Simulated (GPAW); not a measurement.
Two runs on BN (P6_3/mmc).

The database entry behind the starting cell differs from later determinations by our own check (about 0.3 % short, minor phase), so it need not match the best structure at ambient conditions.

```xyz
4
Lattice="2.4982 0.0000 0.0000 -1.2491 2.1635 0.0000 0.0000 0.0000 6.6357" Properties=species:S:1:pos:R:3 pbc="T T T"
B     0.0000    1.4424    1.6589
B     1.2491    0.7212    4.9768
N     0.0000    1.4424    4.9768
N     1.2491    0.7212    1.6589
```

The cell and positions come from the Crystallography Open Database and are kept as given unless a step says otherwise.

The first (GPAW, G0W0 on PBE, PAW, 6×6×4 mesh, 149 bands, screening to 150 eV, Godby-Needs plasmon pole) moved the gap on the mesh from 4.28 eV to 5.87 eV.

Question: What gap does the second give (GPAW, G0W0 with rALDA vertex on PBE, PAW, 6×6×4 mesh, 69 bands, screening to 90 eV, Godby-Needs plasmon pole)?

5.91 eV, that is +0.04 eV from the first. 

These stock PAW sets were not made for GW.

In the G0W0 with rALDA vertex run levels were corrected at 3 k points alone, so a gap called «on the mesh» is the least over those, and an edge elsewhere would be missed.

Measured cost of this study's runs, whether or not they are used above (GPAW, PBE, BN, 4 atoms, k-mesh 6×6×4, cutoff 600 eV), all on 4 MPI ranks of Arm Neoverse V1, shared host:

| run | bands | screening cutoff | frequencies | wall time |
| --- | --- | --- | --- | --- |
| states at fixed density | 159 | – | – | 18 s |
| GW | 149 | 150 eV | plasmon pole | 7.6 min |
| GW | 69 | 90 eV | plasmon pole | 95 s |

Each time is that of one step. Some steps read the files of earlier runs, which need not all be listed here.

[Paths, hosts, dates, memory and timing lines, banners, echoed tables and standing remarks are left out of the program output.]

[Logs are printed without paths, hosts, clocks, repeated set-up lines and the standing remarks that a program may print on its own settings, such as how far it seeks lower states.]

[Runs of the session that timed out or met a known fault of the program may be left out.]

[Hosts, paths, dates, database ids (printed as entryN), source tags and the programs' standing remarks are cut or masked in the printed files.]
